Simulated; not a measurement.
# Angle-resolved view of monolayer GaS

Aim: the bands that angle-resolved photoemission would see on monolayer GaS, and the vacuum level.

Program: an electronic-structure code. Level of theory: DFT, PBE, plane-wave PAW, default files, scalar-relativistic, in the first sound run; inputs show where later runs differ. Results are calculated unless marked as measured.

This is a report of a sequence of runs, with most program output left out.

## Step 1: Set-up

It takes space group P6_3/mmc (No. 194, hexagonal). The conventional cell has a = 3.585 Å, b = 3.585 Å, c = 15.500 Å, α = 90.00°, β = 90.00°, γ = 120.00°. Nearest to Ga lie 3 S at 2.34 Å and 1 Ga at 2.48 Å. S has 3 Ga at 2.34 Å nearest. Farther neighbours and most contacts between anions are not listed.

Structure file:

```cif
data_structure
_symmetry_space_group_name_H-M 'P6_3/mmc'
_symmetry_Int_Tables_number 194
_cell_length_a 3.5850
_cell_length_b 3.5850
_cell_length_c 15.5000
_cell_angle_alpha 90.000
_cell_angle_beta 90.000
_cell_angle_gamma 120.000
_cell_volume 172.52
loop_
_atom_site_label
_atom_site_type_symbol
_atom_site_symmetry_multiplicity
_atom_site_Wyckoff_symbol
_atom_site_fract_x
_atom_site_fract_y
_atom_site_fract_z
_atom_site_occupancy
Ga1 Ga 4 f 0.66667 0.33333 0.83000 1
S1 S 4 f 0.66667 0.33333 0.40000 1
```

## Step 2: The crystal that the slab is cut from

The crystal itself, as given and without relaxation, is the reference for what the surface changes.

input.yaml

```yaml
crystal:
  lattice:
    - [3.585, 0.0, 0.0]
    - [-1.7925, 3.1047010726, 0.0]
    - [0.0, 0.0, 15.5]
  atoms:
    - { symbol: Ga, position: [0.6666666667, 0.3333333333, 0.83] }
    - { symbol: Ga, position: [0.3333333333, 0.6666666667, 0.33] }
    - { symbol: Ga, position: [0.6666666667, 0.3333333333, 0.67] }
    - { symbol: Ga, position: [0.3333333333, 0.6666666667, 0.17] }
    - { symbol: S, position: [0.6666666667, 0.3333333333, 0.4] }
    - { symbol: S, position: [0.3333333333, 0.6666666667, 0.9] }
    - { symbol: S, position: [0.6666666667, 0.3333333333, 0.1] }
    - { symbol: S, position: [0.3333333333, 0.6666666667, 0.6] }
kpoints:
  mp_grid: { grid: [12, 12, 2] }
scf:
  occupations: { method: fermi_dirac, width: 0.02 }
  n_extra_bands: 12
hamiltonian:
  xc: pbe
  pseudopotentials: { kind: paw }
output:
  forces: true
  stress: true
  efg: { contact_densities: true }
  dos:
    projected: true
    de: 0.05
    e_range: [-30, 12]
    nscf_kmesh: { grid: [12, 12, 4] }
```

On the command line:

```sh
$ dft run input.yaml --threads 2 --pin off --max-ram 4096MiB --backend cpu --events-out ev --progress --plain --runs-dir out
```

Wall time 27 s (2 threads of Arm Neoverse V1, shared host); peak memory 0.6 GiB; 53 s of CPU time.

This step gave:

| Quantity | Value |
| --- | --- |
| free energy | -18745.4698 eV |
| Fermi energy | 7.130 eV |
| symmetry operations | 24 |
| pressure | 2.161 GPa |
| gap on the k-mesh | 1.577 eV |
| zero of energy | valence-band maximum |
| share of occupied states in no projected shell | 0.0032 of the occupied states in the window |

The DOS has structure finer than the step of the table below, so its rows give means over 1 eV, whole bins alone (the curve runs from -16.6 to 5.50 eV). Peaks (eV: height): total -14.7: 109, 5.1: 13.1; S 3p -7.3: 2.41, -6.5: 3.63, -4.2: 4.24, -2.3: 7.75; Ga 4p -4.2: 1.93, 2.3: 2.50, 4.4: 4.21, 5.1: 7.44; S 3s -15.1: 4.30, -12.3: 5.62, -6.6: 0.829; Ga 4s -7.3: 3.46, -6.5: 3.29, 3.0: 2.93, 5.1: 0.500.

The DOS by E, zero at the valence-band maximum; means over each step; values in states/eV/cell:

```csv
E (eV),total,S 3p,Ga 4p,S 3s,Ga 4s,Ga 3d
-16,0,0,0,0,0,0
-15,38.2,0.146,0.206,0.832,0.0814,36.9
-14,2.89,0.0211,0.154,0.564,0.209,1.94
-13,3.82,0.0678,0.697,2.18,0.351,0.518
-12,3.09,0.0213,0.521,2.04,0.0895,0.413
-11,0,0,0,0,0,0
-10,0,0,0,0,0,0
-9,0,0,0,0,0,0
-8,0.0488,0.0197,0.00297,7.2e-4,0.0247,2.0e-4
-7,4.22,1.51,0.490,0.293,1.88,0.0193
-6,2.25,1.04,0.320,0.161,0.706,0.0108
-5,1.24,0.698,0.167,0.107,0.251,0.00813
-4,4.97,3.15,1.31,0.160,0.290,0.0271
-3,7.00,5.30,1.34,0.118,0.145,0.0466
-2,5.70,4.18,1.14,0.0824,0.214,0.0373
-1,2.27,1.41,0.580,0.0245,0.203,0.00933
0,0.292,0.208,0.0544,0.00297,0.0195,0.00144
1,0,0,0,0,0,0
2,2.97,0.871,1.17,0.195,0.481,0.0112
3,4.94,1.50,1.09,0.245,1.74,0.00753
4,3.42,0.497,1.86,0.216,0.180,0.00504
5,7.82,1.33,4.33,0.275,0.347,0.00923
```

Maxima picked by a test of local sharpness, so broad peaks and shoulders can be missing; peaks within 0.45 eV of a curve's cut are left out. Valence peaks, by row:

```csv
photon energy (eV),binding energy (eV),height (% of the maximum within 13 eV),main shell,its share (%)
40.8,14.77,865.6,Ga 3d,98.45
40.8,6.572,39.36,S 3p,47.58
40.8,4.072,47.14,S 3p,76.43
40.8,2.522,78.4,S 3p,87.68
40.8,1.022,25.16,S 3p,79.52
100,14.77,1166,Ga 3d,99.55
100,6.572,22.21,S 3p,53.08
100,4.072,28.42,S 3p,79.79
100,2.522,49.01,S 3p,88.3
100,1.022,15.42,S 3p,81.7
1487,14.77,782,Ga 3d,98.08
1487,6.572,40.33,Ga 4s,46.03
1487,4.122,31.44,S 3p,51.55
1487,2.522,43.37,S 3p,71.7
9252,14.77,128,Ga 3d,79.74
9252,12.47,100,S 3s,82.9
9252,6.572,80.59,Ga 4s,76.92
9252,4.172,29.93,Ga 4s,43.85
9252,2.522,25.73,S 3p,38.96
9252,1.722,23.31,Ga 4s,49.4
```

Recipe: projected DOS times atomic cross section and asymmetry factor (linear light, 54.7° from the polarisation), occupied states only, Fermi edge at 20 K, a Lorentzian width of 0.05 eV growing by 0.05 eV per eV of binding energy, and a resolution of 0.35 eV. Curves are cut 10 eV under the photon energy, above any shell that the free atom's threshold puts out of reach, or at the lower edge of the window: 16.6 eV at 40.8 eV, 16.6 eV at 100 eV, 16.6 eV at 1486.7 eV and 16.6 eV at 9251.7 eV. Matrix elements of the solid and inelastic losses aren't modelled, nor non-dipole terms, which matter above 3 keV.

Share of each shell in the spectrum's area (%), by photon energy:

```csv
shell,40.8 eV,100 eV,1486.7 eV,9251.7 eV
Ga 4s,1.5,0.5,3.5,28.6
Ga 4p,1.2,0.2,2.0,4.7
Ga 3d,78.4,90.7,79.6,25.8
S 3s,6.8,2.2,8.7,36.1
S 3p,12.1,6.5,6.2,4.8
```

## Step 3: Relaxing the atoms

System of this step: GaS. The cell holds 4 atoms: 2 S and 2 Ga. Cell: a = 3.585 Å, b = 3.585 Å, c = 19.650 Å, α = 90.0°, β = 90.0°, γ = 120.0°. It derives from GaS. How the cell was made: sheets cut from a layered crystal; 1 sheet. Regions: L1, 1 atom (1 S); L2, 1 atom (1 Ga); L3, 1 atom (1 Ga); rest, 1 atom (1 S). Vacuum lies along c.

Levels and vacuum steps follow bond lengths, so the atoms are relaxed first. A dispersion term is on.

input.yaml

```yaml
crystal:
  lattice:
    - [3.585, 0.0, 0.0]
    - [-1.7925, 3.104701073, 0.0]
    - [0.0, 0.0, 19.65]
  atoms:
    - { symbol: S, position: [0.666666667, 0.333333333, 0.618320611] }
    - { symbol: Ga, position: [0.333333333, 0.666666667, 0.563104326] }
    - { symbol: Ga, position: [0.333333333, 0.666666667, 0.436895674] }
    - { symbol: S, position: [0.666666667, 0.333333333, 0.381679389] }
kpoints:
  mp_grid: { grid: [6, 6, 1] }
scf:
  occupations: { method: fermi_dirac, width: 0.02 }
  n_extra_bands: 8
hamiltonian:
  xc: pbe
  pseudopotentials: { kind: paw }
  dispersion: d3bj
output:
  forces: true
  write_potential: true
  volumetric_format: []
relax:
  f_tol: 0.03
  max_steps: 45
  cell: { fix: [c, alpha, beta] }
```

It took 8.3 s on 2 threads; peak memory 0.42 GiB.

Step by step:

```csv
step,energy less that of the first step (eV),largest force component (eV/Å),pressure (GPa),volume (Å³)
1,0.0000,0.2750,0.09,218.71
2,-0.0040,0.0301,0.07,219.20
3,-0.0041,0.0009,0.01,219.58
4*,-0.0041,0.0009,0.01,219.58
```

Relaxation steps marked * repeat the geometry before them on a plane-wave basis chosen anew for their cell, so energy and pressure can jump there.

The run keeps the 12 symmetry operations that it works with, so distortions that break them were not tested.

```csv
cell as run,before,after,change
a (Å),3.585,3.592,+0.2 %
b (Å),3.585,3.592,+0.2 %
```

The atoms that moved most (Å, along periodic axes as changes of fractional coordinates times the final cell, across vacuum about the mean position):

```csv
atom,dx,dy,dz,length
Ga2,0.000,0.000,-0.015,0.015
Ga3,0.000,0.000,0.015,0.015
S4,0.000,0.000,0.008,0.008
S1,0.000,0.000,-0.008,0.008
```

The relaxed structure:

```xyz
4
Lattice="3.5921 0.0000 0.0000 -1.7960 3.1108 0.0000 0.0000 0.0000 19.6500" Properties=species:S:1:pos:R:3
S     1.7960    1.0369   12.1420
Ga    0.0000    2.0739   11.0500
Ga    0.0000    2.0739    8.6000
S     1.7960    1.0369    7.5080
```

A gap read on the k-mesh alone can miss the band edges.

This step gave:

| Quantity | Value |
| --- | --- |
| free energy | -9373.6190 eV |
| Fermi energy | -0.3218 eV |
| symmetry operations | 12 |
| pressure | 0.006500 GPa |
| gap on the k-mesh | 2.541 eV |
| ionisation potential, upper face | 6.267 eV |
| upper vacuum level less the lowest empty level (Kohn–Sham affinity) | 3.726 eV |
| ionisation potential, lower face | 6.267 eV |

The relaxation ends with a largest force component of 9.0e-4 eV/Å.

## Step 4: Bands by layer

The main run: bands along the zone's path, the projected DOS and the planar potential.

input.yaml

```yaml
crystal:
  lattice:
    - [3.5920749661, 0.0, 0.0]
    - [-1.7960374831, 3.110828173, 0.0]
    - [0.0, 0.0, 19.65]
  atoms:
    - { symbol: S, position: [0.6666666667, 0.3333333333, 0.6179130351] }
    - { symbol: Ga, position: [0.3333333333, 0.6666666667, 0.5623405004] }
    - { symbol: Ga, position: [0.3333333333, 0.6666666667, 0.4376594996] }
    - { symbol: S, position: [0.6666666667, 0.3333333333, 0.3820869649] }
kpoints:
  mp_grid: { grid: [12, 12, 1] }
scf:
  occupations: { method: fermi_dirac, width: 0.02 }
  n_extra_bands: 8
hamiltonian:
  xc: pbe
  pseudopotentials: { kind: paw }
output:
  forces: true
  write_potential: true
  volumetric_format: []
  efg: { contact_densities: true }
  dos:
    projected: true
    de: 0.05
    e_range: [-30, 12]
    method: { smearing: { sigma: 0.12, scheme: gaussian } }
  eigenstates:
    kpoints:
      - [0.33333333, 0.33333333, 0.0]
      - [0.31666667, 0.31666667, 0.0]
      - [0.3, 0.3, 0.0]
      - [0.28333333, 0.28333333, 0.0]
      - [0.26666667, 0.26666667, 0.0]
      - [0.25, 0.25, 0.0]
      # [... 40 more points ...]
      - [0.36666667, 0.26666667, 0.0]
      - [0.35, 0.3, 0.0]
    e_range: [-8.0, 6.0]
    unfold:
      supercell_matrix: [[1, 0, 0], [0, 1, 0], [0, 0, 1]]
      layers: { axis: 3, edges: [0.178117, 0.44084, 0.55916, 0.559669, 0.821883] }
```

It took 25 s on 2 threads; peak memory 0.52 GiB.

Numbers from this step:

```yaml
free_energy: -9372.7854 eV
fermi_energy: -0.3150 eV
gap_on_the_k_mesh: 2.539 eV
share_of_occupied_states_in_no_projected_shell: 0.0037 of the occupied states in the window
ionisation_potential_upper_face: 6.266 eV
upper_vacuum_level_less_the_lowest_empty_level_kohn_sham_affinity: 3.727 eV
ionisation_potential_lower_face: 6.266 eV
```

A(k,E), total over k along the path and E. Zero: valence-band maximum.

Ten even steps from '0' (0.07 eV⁻¹) to '9' (4.28 eV⁻¹), each cell a mean:
```
111001222346664444553111245211
222222223332113210013444442222
111112223321012210000011100011
222334443212221243210000001222
112221000121112212333211233211
221000000002221000123444421122
000000000000000000000001000000
000000000000000000000000000000
000000000000000000000000000000
000000000000000000000000000000
000012222233333222210000000000
001221001248985311112210000000
333100014575346554311233333333
332222453430002422456666533333
222125534200000143333333453322
012563231111011112111122233200
224322112222222222222211113322
432000120000000002100000000234
100002100000000000110000000001
000121000000000000012000000000
222211222111111122211221122222
112221100111111100112211111111
```
Columns: k along the path (Å⁻¹) from 0 to 2.76; rows upwards: E (eV) from -6.42 to 5.63.

A(k,E), top over k along the path and E. Zero: valence-band maximum.

Values in eV⁻¹, 12 rows by 16 columns, each cell a mean:
```
0.26 0.23 0.25 0.36 0.49 0.55 0.65 0.62 0.55 0.51 0.57 0.52 0.43 0.65 0.41 0.26
0.28 0.31 0.39 0.49 0.54 0.46 0.31 0.39 0.40 0.22 0.12 0.18 0.27 0.17 0.20 0.27
0.21 0.25 0.22 0.15 0.18 0.36 0.37 0.38 0.35 0.45 0.50 0.42 0.37 0.47 0.35 0.21
0.07 0.04 0.03 0.03 0.04 0.07 0.21 0.13 0.05 0.05 0.12 0.23 0.28 0.12 0.06 0.07
0.02 0.02 0.03 0.04 0.05 0.06 0.08 0.07 0.05 0.05 0.04 0.04 0.04 0.03 0.02 0.02
0.03 0.04 0.12 0.25 0.31 0.37 0.46 0.41 0.33 0.29 0.17 0.06 0.05 0.04 0.04 0.03
0.26 0.29 0.22 0.16 0.50 1.09 1.46 1.34 0.79 0.47 0.31 0.33 0.30 0.28 0.27 0.26
0.60 0.44 0.52 0.94 0.89 0.57 0.15 0.31 0.76 0.74 0.97 1.05 1.07 0.83 0.55 0.61
0.22 0.62 0.88 0.54 0.46 0.31 0.29 0.30 0.38 0.47 0.30 0.32 0.36 0.59 0.58 0.22
0.65 0.43 0.16 0.34 0.27 0.13 0.12 0.12 0.18 0.38 0.25 0.12 0.07 0.09 0.37 0.64
0.17 0.21 0.36 0.19 0.06 0.04 0.03 0.04 0.05 0.10 0.34 0.17 0.06 0.07 0.11 0.17
0.43 0.41 0.29 0.21 0.17 0.16 0.16 0.16 0.17 0.19 0.26 0.40 0.35 0.38 0.42 0.43
```
Columns: k along the path (Å⁻¹) from 0 to 2.76; rows upwards: E (eV) from -6.42 to 5.63.

A(k,E), middle over k along the path and E. Zero: valence-band maximum.

Ten even steps from '0' (0.02 eV⁻¹) to '9' (0.84 eV⁻¹), each cell a mean:
```
432112333369997566775322498434
777766544453234311125766655777
222333345420002310000122111122
444578874211111264210000012444
246752100110001214643211257532
763100000001110000145677753467
100000000000000000000111100001
000000000000000000000000000000
000000000000000000000000000000
000000011100000110000000000000
000013443333333334431000000000
112542100012221100124421111111
775200001121011111101256666777
432211121100000111123334333334
333113321000000011111122333333
012553221000000001101234432100
112322111222222221234421123211
221000110000000001100000000122
000001100000000000110000000000
000011000000000000011000000000
111113566543334566521110011111
222443222355655432244210011122
```
Columns: k along the path (Å⁻¹) from 0 to 2.76; rows upwards: E (eV) from -6.42 to 5.63.

Peaks of A(k,E) at the labelled points: for each region the eleven nearest the zero at most, each over 6 % of that point's highest, and the highest may be left out; weight and spread sum the levels within three half widths or 0.3 eV, so near peaks share levels. Peaks of the spectral function, the first 40 of 64 rows:

```csv
point,weight on,E (eV),A (1/eV),weight near the peak,rms spread of levels (eV)
K,total,-5.68,1.725,1,0
K,total,-4.1,2.005,2,0.197
K,total,-3.74,2.008,2,0.197
K,total,-2.18,1.885,1,0
K,total,-1.46,2.706,2,0.099
K,total,2.74,1.671,1,0
K,total,3.9,1.712,1,0
K,total,5,1.754,1,0
K,top,-5.68,0.768,0.452,0
K,top,-4.1,0.851,0.876,0.197
K,top,-3.74,0.898,0.876,0.197
K,top,-2.18,0.715,0.381,0
K,top,-1.52,0.953,0.658,0.093
K,top,2.74,0.363,0.212,0
K,top,3.9,0.57,0.341,0
K,top,5,0.373,0.2,0
K,middle,-5.68,0.185,0.094,0
K,middle,-4.12,0.299,0.244,0.187
K,middle,-3.76,0.21,0.244,0.187
K,middle,-2.18,0.45,0.234,0
K,middle,-1.36,1.021,0.68,0.075
K,middle,2.74,0.939,0.573,0
K,middle,3.9,0.564,0.314,0
K,middle,5,1.005,0.599,0
Γ,total,-6,1.612,1,0
Γ,total,-3.28,1.65,1,0
Γ,total,-0.76,6.165,4,0.049
Γ,total,-0.14,2.178,3,0.289
Γ,total,2.6,1.715,1,0
Γ,total,3.66,1.746,1,0
Γ,total,5.4,3.836,4,0.228
Γ,top,-6,0.327,0.2,0
Γ,top,-3.28,0.667,0.404,0
Γ,top,-0.76,2.916,1.903,0.049
Γ,top,-0.14,0.862,1.326,0.274
Γ,top,2.6,0.73,0.426,0
Γ,top,3.66,0.761,0.442,0
Γ,top,5.4,1.223,1.309,0.229
Γ,middle,-6,0.951,0.597,0
Γ,middle,-3.3,0.308,0.188,0
```

The DOS has structure finer than the step of the table below, so its rows give means over 1 eV, whole bins alone (the curve runs from -16.2 to 6.26 eV). Peaks (eV: height): total -14.0: 43.0, -2.2: 5.56, 5.9: 6.19; S 3p -3.3: 2.78, -2.2: 4.30, -1.8: 4.05, -1.1: 2.06; Ga 4p -3.3: 1.26, 2.9: 1.18, 5.0: 2.55, 5.9: 2.85; S 3s -14.3: 1.33, -11.5: 2.76, -5.8: 0.449; Ga 4s -6.5: 1.28, -5.8: 1.51, -3.3: 0.373, 3.9: 1.54.

DOS against E, zero at the valence-band maximum; means over each step; values in states/eV/cell:

```csv
E (eV),total,S 3p,Ga 4p,S 3s,Ga 4s,Ga 3d
-15,0.233,0.00112,0.00384,0.0225,8.0e-4,0.204
-14,19.8,0.0707,0.0930,0.369,0.0397,19.2
-13,0.896,0.0160,0.134,0.471,0.152,0.119
-12,2.47,0.0332,0.443,1.51,0.162,0.310
-11,0.646,0.00299,0.106,0.442,0.0114,0.0837
-10,0,0,0,0,0,0
-9,0,0,0,0,0,0
-8,0,0,0,0,0,0
-7,0.535,0.200,0.0260,0.0118,0.290,0.00222
-6,2.18,0.765,0.325,0.183,0.878,0.00982
-5,0.636,0.330,0.0664,0.0447,0.184,0.00377
-4,0.802,0.459,0.155,0.0557,0.119,0.00486
-3,2.67,1.68,0.740,0.0812,0.135,0.0136
-2,4.14,3.30,0.652,0.0663,0.0658,0.0268
-1,2.10,1.40,0.526,0.0197,0.120,0.0132
0,0.944,0.645,0.189,0.00539,0.0771,0.00410
1,0,0,0,0,0,0
2,0.0390,0.00945,0.0186,0.00466,0.00306,1.7e-4
3,2.21,0.670,0.786,0.138,0.439,0.00730
4,1.75,0.535,0.345,0.0780,0.674,0.00204
5,2.64,0.382,1.43,0.158,0.119,0.00369
```

Sums over each group's atoms; a table of it gives point samples, which can step over narrow peaks. DOS of the group against E, zero at the valence-band maximum; 7 of 10 lines; values in states/eV:

```csv
E (eV),layer 1: S 3p,other layers: S 3p,layer 2: Ga 4p,layer 3: Ga 4p,layer 1: S 3s,other layers: S 3s,layer 2: Ga 4s
-15,0,0,0,0,0,0,0
-14,0.0675,0.0675,0.0341,0.0341,0.0675,0.0675,0.0192
-13,0.00828,0.00828,0.0710,0.0710,0.264,0.264,0.0944
-12,0.0179,0.0179,0.199,0.199,0.643,0.643,0.0828
-11,2.6e-5,2.6e-5,0.00147,0.00147,0.00668,0.00668,6.2e-5
-10,0,0,0,0,0,0,0
-9,0,0,0,0,0,0,0
-8,0,0,0,0,0,0,0
-7,0.00322,0.00322,5.4e-4,5.4e-4,9.5e-5,9.5e-5,0.00431
-6,0.316,0.316,0.202,0.202,0.124,0.124,0.425
-5,0.226,0.226,0.0438,0.0438,0.0345,0.0345,0.124
-4,0.185,0.185,0.0751,0.0751,0.0199,0.0199,0.0426
-3,0.528,0.528,0.239,0.239,0.0244,0.0244,0.0350
-2,1.76,1.76,0.337,0.337,0.0301,0.0301,0.0418
-1,0.786,0.786,0.317,0.317,0.0113,0.0113,0.0737
0,0.671,0.671,0.154,0.154,0.00214,0.00214,0.0672
1,0,0,0,0,0,0,0
2,0,0,0,0,0,0,0
3,0.450,0.450,0.483,0.483,0.0866,0.0866,0.258
4,0.235,0.235,0.170,0.170,0.0448,0.0448,0.325
5,0.349,0.349,1.22,1.22,0.122,0.122,0.0708
6,0.391,0.391,1.09,1.09,0.0542,0.0542,0.0848
```

Simulated valence spectra by photon energy, shown to 13 eV, since a deeper line would dwarf them at some energies; the 100 % can be that line's tail at the edge; this run's widths, added to any smearing of the DOS itself: Gaussian 0.6 eV, Lorentzian 0.1 eV plus 0.08 an eV of depth. Intensity against binding energy, zero at the valence-band maximum; values in % of the maximum within 13 eV:

```csv
binding energy (eV),100 eV,1486.7 eV,8047.8 eV,9251.7 eV
-1.0,1.12,1.02,1.48,1.47
-0.5,2.55,2.14,3.74,3.74
0.0,9.24,7.46,15.2,15.3
0.5,11.4,9.70,20.6,20.7
1.0,17.5,14.2,26.9,26.8
1.5,26.2,18.9,28.6,27.7
2.0,32.7,23.1,33.4,32.3
2.5,23.7,18.0,29.1,28.4
3.0,18.4,15.9,32.3,32.2
3.5,15.2,14.4,34.3,34.7
4.0,8.45,8.78,23.9,24.5
4.5,6.29,7.33,23.3,24.2
5.0,7.05,9.04,32.8,34.3
5.5,9.87,14.4,59.3,62.4
6.0,10.7,17.2,75.6,79.6
6.5,8.43,13.4,59.3,62.7
7.0,5.69,8.03,30.0,31.6
7.5,4.37,5.24,12.9,13.4
8.0,4.42,4.90,8.53,8.64
8.5,4.99,5.39,7.78,7.75
9.0,5.95,6.40,8.54,8.43
9.5,7.39,8.05,10.7,10.6
10.0,9.68,10.8,15.5,15.3
10.5,13.7,16.1,26.5,26.3
11.0,21.5,27.3,53.0,53.0
11.5,33.0,43.3,89.6,89.8
12.0,43.9,54.1,99.1,98.9
12.5,61.1,67.2,89.3,87.7
```

Maxima picked by a test of local sharpness, so broad peaks and shoulders can be missing; peaks within 0.45 eV of a curve's cut are left out. Valence peaks, by row:

```csv
photon energy (eV),binding energy (eV),height (% of the maximum within 13 eV),main shell,its share (%)
100,14.02,280.6,Ga 3d,98.89
100,5.817,11,S 3p,58.41
100,1.967,32.94,S 3p,91.91
1487,14.02,262.5,Ga 3d,97.27
1487,5.917,17.42,Ga 4s,44.08
1487,3.167,16.31,S 3p,51.47
1487,1.967,23.21,S 3p,71.46
8048,14.02,127.4,Ga 3d,77.77
8048,11.87,100,S 3s,76.57
8048,5.917,76.01,Ga 4s,75.78
8048,3.317,36.35,Ga 4s,41.48
8048,2.067,33.6,S 3p,40.06
9252,14.02,111.1,Ga 3d,73.91
9252,11.87,100,S 3s,77.94
9252,5.967,80.09,Ga 4s,77.72
9252,3.317,36.59,Ga 4s,44.34
9252,2.067,32.45,S 3p,37.05
```

(Continued in part 2 of 2.)

[Logs are printed without paths, hosts, clocks, repeated set-up lines and the standing remarks that a program may print on its own settings, such as how far it seeks lower states.]

[Hosts, paths, dates, database ids (printed as entryN), source tags and the programs' standing remarks are cut or masked in the printed files.]

[Maps of the electrostatic potential energy from the program leave out the sawtooth potential of an applied field or a dipole correction, so their vacuum need not be flat; work functions include it.]
